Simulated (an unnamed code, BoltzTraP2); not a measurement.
# Fermi level of n-type cubic silicon carbide at 600 K from its conduction-band masses

## Problem

A junction in cubic silicon carbide (3C-SiC, the zinc-blende form) has a heavily doped n-type side and runs hot. Its built-in potential depends on where the Fermi level lies relative to the conduction band edge. The edge consists of valleys at the X points of the zone, each an ellipsoid of revolution with one heavy and two light directions. An X point lies on the zone boundary, and opposite points differ by a reciprocal lattice vector, so the six half-ellipsoids inside the zone make three whole valleys.

The masses and the non-parabolicity come from a density-functional calculation with the RPBE functional, in a cell relaxed with LDA. Starting structures of one or more of the runs came from the Crystallography Open Database. The electron density is prescribed, so the ionisation of donors need not be solved for.

| quantity | symbol | value | unit | origin |
| --- | --- | --- | --- | --- |
| temperature | $T$ | 600 | K | chosen condition |
| electron density | $n$ | 1.00×10¹⁹ | cm⁻³ | chosen condition |
| longitudinal mass of the conduction valley at the X point | $m_l$ | 0.661 | m₀ | computed [1] |
| transverse mass (twofold) of the conduction valley at the X point | $m_t$ | 0.225 | m₀ | computed [1] |
| number of equivalent valleys in the zone | $g$ | 3 | – | computed [1] |
| non-parabolicity α of E(1 + αE) = ħ²k²/2m, from the computed band at two small steps from the extremum, mean over the light directions | $\alpha$ | 0.25 | 1/eV | computed [1] |
| fundamental gap, indirect, from the Γ point to the X point (context) | $E_g$ | 1.35 | eV | computed [1] |
| measured gap of the crystal, as context (indirect gap) | $E_g^{exp}$ | 2.4 | eV | measured [2] |

[1] Computed: unnamed code, DFT RPBE, scalar-relativistic, plane waves, PAW.

[2] Measured: "Insight into the structural, elastic and electronic properties of a new orthorhombic 6O-SiC polytype" (2020, PubMed Central 7200658); literature value; measurement temperature and method not stated.

Constants: $k_B$ = 8.6173×10⁻⁵ eV/K; $h$ = 6.6261×10⁻³⁴ J s; $k_B$ = 1.3806×10⁻²³ J/K; $m_0$ = 9.1094×10⁻³¹ kg; $\hbar$ = 1.0546×10⁻³⁴ J s.

1. Derive the effective density of states of the three valleys and evaluate it at the given temperature.
2. Relate the Fermi level to the electron density, with the first corrections to Boltzmann statistics, and find its distance from the band edge.
3. Find how far the non-parabolicity of the band moves this result.
4. Judge both results against a full-band calculation, and decide whether they are good enough for the built-in potential.

## Counting states in an ellipsoidal valley

With energy measured from the band edge, a parabolic valley has

$$E=\frac{\hbar^2}{2}\left(\frac{k_1^2}{m_1}+\frac{k_2^2}{m_2}+\frac{k_3^2}{m_3}\right).$$

Put $k_i=\sqrt{m_i/m_0}\,q_i$. The energy becomes $E=\hbar^2q^2/2m_0$, a sphere in $q$, and the volume element becomes

$$d^3k=\left(\frac{m_d}{m_0}\right)^{3/2}d^3q,\qquad m_d=(m_1m_2m_3)^{1/3}.$$

There are $2/(2\pi)^3$ states per unit volume of crystal and of $k$-space, both spins included. With $d^3q=4\pi q^2\,dq$ and $q=\sqrt{2m_0E}/\hbar$, one valley has

$$g(E)=\frac{1}{2\pi^2}\left(\frac{2m_d}{\hbar^2}\right)^{3/2}\sqrt E .$$

Let $\eta$ be the Fermi level measured upward from the edge in units of $k_BT$, and let $x=E/k_BT$. Multiplying by the Fermi function and summing over $g$ valleys gives

$$n=\frac{g}{2\pi^2}\left(\frac{2m_dk_BT}{\hbar^2}\right)^{3/2}\int_0^\infty\frac{\sqrt x\,dx}{1+e^{x-\eta}}=N_c\,F_{1/2}(\eta),$$

where

$$F_{1/2}(\eta)=\frac{2}{\sqrt\pi}\int_0^\infty\frac{\sqrt x\,dx}{1+e^{x-\eta}},\qquad N_c=g\left(\frac{m_d}{m_0}\right)^{3/2}N_0,\qquad N_0=2\left(\frac{2\pi m_0k_BT}{h^2}\right)^{3/2}.$$

The upper limit may be infinite because the Fermi function cuts off the integral long before the band ends.

The thermal energy is

$$k_BT=8.6173\times10^{-5}\ \text{eV/K}\times600\ \text{K}=0.05170\ \text{eV}.$$

The density-of-states mass of one valley is

$$m_d=(0.661\times0.225^2)^{1/3}\,m_0=0.322\,m_0.$$

For the free-electron mass, with $1\ \text{m}^{-3}=10^{-6}\ \text{cm}^{-3}$,

$$N_0=2\left[\frac{2\pi\times9.1094\times10^{-31}\times1.3806\times10^{-23}\times600}{(6.6261\times10^{-34})^2}\right]^{3/2}\times10^{-6}\ \text{cm}^{-3}=7.097\times10^{19}\ \text{cm}^{-3}.$$

The three valleys together give

$$N_c=3\times0.322^{3/2}\times7.097\times10^{19}\ \text{cm}^{-3}=3.89\times10^{19}\ \text{cm}^{-3}.$$

## From density to Fermi level

For $\eta<0$ the Fermi function is a geometric series in $z=e^\eta$:

$$\frac{1}{1+e^{x-\eta}}=ze^{-x}-z^2e^{-2x}+z^3e^{-3x}-\dots$$

Since $\int_0^\infty\sqrt x\,e^{-jx}dx=\tfrac{\sqrt\pi}{2}j^{-3/2}$, the reduced density $u=n/N_c$ is

$$u=z-\frac{z^2}{\sqrt8}+\frac{z^3}{\sqrt{27}}-\dots$$

The first term alone is Boltzmann statistics, $\eta_B=\ln u$. Inverting the series order by order gives

$$z=u+\frac{u^2}{\sqrt8}+\left(\frac14-\frac{1}{\sqrt{27}}\right)u^3+\dots$$

Taking the logarithm subtracts half the square of $u/\sqrt8$, which is $u^2/16$. With $1/\sqrt{27}=\sqrt3/9$,

$$\eta=\ln u+\frac{u}{\sqrt8}-\left(\frac{\sqrt3}{9}-\frac{3}{16}\right)u^2+\dots$$

This is the Joyce–Dixon series. Here

$$u=\frac{1.00\times10^{19}}{3.89\times10^{19}}=0.2571,\qquad \eta_B=\ln0.2571=-1.358,$$

$$\eta=-1.358+0.09090-3.272\times10^{-4}=-1.268.$$

The negative sign confirms that the expansion was allowed, and the tiny last term shows that it may stop there. The Fermi level lies in the gap, below the edge by

$$\delta=-\eta k_BT=1.268\times51.70\ \text{meV}=65.56\ \text{meV}.$$

## A band that flattens away from its minimum

Kane's dispersion replaces $E$ by $\gamma(E)=E(1+\alpha E)$ in the scaled sphere. The density of states is then proportional to

$$\sqrt\gamma\,\frac{d\gamma}{dE}=\sqrt E\,(1+\alpha E)^{1/2}(1+2\alpha E)\approx\sqrt E\left(1+\tfrac52\alpha E\right).$$

The mean energy, taken with the Boltzmann factor, is

$$\langle E\rangle=k_BT\,\frac{\int_0^\infty x^{3/2}e^{-x}dx}{\int_0^\infty x^{1/2}e^{-x}dx}=\tfrac32k_BT,$$

so that

$$N'=N_c\left(1+\tfrac{15}{4}\alpha k_BT\right)=3.89\times10^{19}\,(1+3.75\times0.25\times0.05170)\ \text{cm}^{-3}=4.08\times10^{19}\ \text{cm}^{-3}.$$

The reduced density falls to $u'=n/N'=0.2451$, and the same series gives

$$\delta'=-\left[\ln0.2451+\frac{0.2451}{\sqrt8}-\left(\frac{\sqrt3}{9}-\frac{3}{16}\right)0.2451^2\right]\times51.70\ \text{meV}=68.23\ \text{meV}.$$

## Against the full band

The reference is a computed value, not a measurement. It takes the chemical potential at the same density from RPBE bands interpolated over the whole zone, and is good to about a meV.

| quantity | this estimate | held against | unit | estimate less reference |
| --- | --- | --- | --- | --- |
| Fermi level from the edge, parabolic valleys | 65.56 | 68 (a) | meV | −2.4 |
| Fermi level from the edge, first-order non-parabolic | 68.23 | 68 (a) | meV | +0.23 |

(a) Full calculation: unnamed-code runs, post-processed by BoltzTraP2 26.3.1, DFT RPBE, scalar-relativistic, plane waves, PAW; rigid bands, constant relaxation time.

The parabolic estimate puts the Fermi level 2.4 meV too close to the edge, somewhat more than the doubt of the reference. Non-parabolicity moves it by 2.67 meV in the required direction, and the corrected value agrees with the reference. The parameter $\alpha$ was taken from the light directions and applied to the heavy one as well. That direction's share of the shift is of the order of 1 meV, too small for this comparison to test.

Degeneracy matters even more than non-parabolicity here. It raises the Fermi level by about 0.09 $k_BT$, roughly 5 meV, and so acts against the shift from non-parabolicity. Boltzmann statistics with parabolic valleys would therefore miss by only about 2 meV on the other side, through partial cancellation of two omissions.

The logarithm makes the Fermi level a forgiving test of the masses, but it does check the valley count: six valleys instead of three would move the level by nearly 40 meV.

Estimate and reference share the same functional, so their agreement says nothing about its masses. An error of 10% in the transverse mass, a reasonable allowance for a semilocal functional, changes $N_c$ by 10% and $\delta$ by roughly 5 meV. A heavier mass puts the Fermi level deeper in the gap.

## Use in a junction

In equilibrium the Fermi level is flat across a p–n junction. The conduction edge lies $\delta_n$ above it on the n side and $E_g-\delta_p$ above it on the p side, where $\delta_p$ is the height of the Fermi level above the valence edge. The difference is the built-in potential:

$$eV_{bi}=E_g-\delta_n-\delta_p .$$

For the n side, $\delta_n$ is about 68 meV. With a built-in potential of roughly 2 V, an error of 20 meV in $\delta_n$ is about 1%, so even the parabolic estimate is good enough. The gap must be a measured one, taken at the operating temperature: the computed gap is about 1 eV too small, an error many times larger than $\delta_n$ itself.

The larger doubt about the n side of a real device comes from the doping. At this density, gap narrowing can be several tens of meV, as a rough size, and band tails blur the edge itself. Both the estimate and the reference leave the bands unchanged by doping. If the conduction edge on the n side is lowered, that lowering must be subtracted from $eV_{bi}$ as well. A design that needs the built-in potential to 10 meV therefore needs a measurement on the doped material.

Measured cost of this study's runs, whether or not they are used above (SiC, 2 atoms), all on 2 threads of Arm Neoverse V2, shared host:

| program | run | level | k-mesh | cutoff | dense mesh | runs | wall time |
| --- | --- | --- | --- | --- | --- | --- | --- |
| unnamed code | cell relaxation | LDA | 10×10×10 | 420 eV | – | 2 | 1.1 to 3.8 s each |
| unnamed code | relaxation of atoms and states at listed k-points | LDA | 8×8×8 | 420 eV | – | 2 | 3 s each |
| unnamed code | SCF | RPBE | 10×10×10 | 420 eV | – | 1 | 0.71 s |
| unnamed code | SCF, dense-mesh levels and bands, from a saved state | RPBE | 10×10×10 | 420 eV | 24×24×24 | 1 | 3.5 s |
| unnamed code | SCF and states at listed k-points, from a saved state | RPBE | 10×10×10 | 420 eV | – | 1 | 1.4 s |
| BoltzTraP2 | BoltzTraP2 interpolation and integration | RPBE | – | – | 24×24×24 | 1 | 8.3 s |
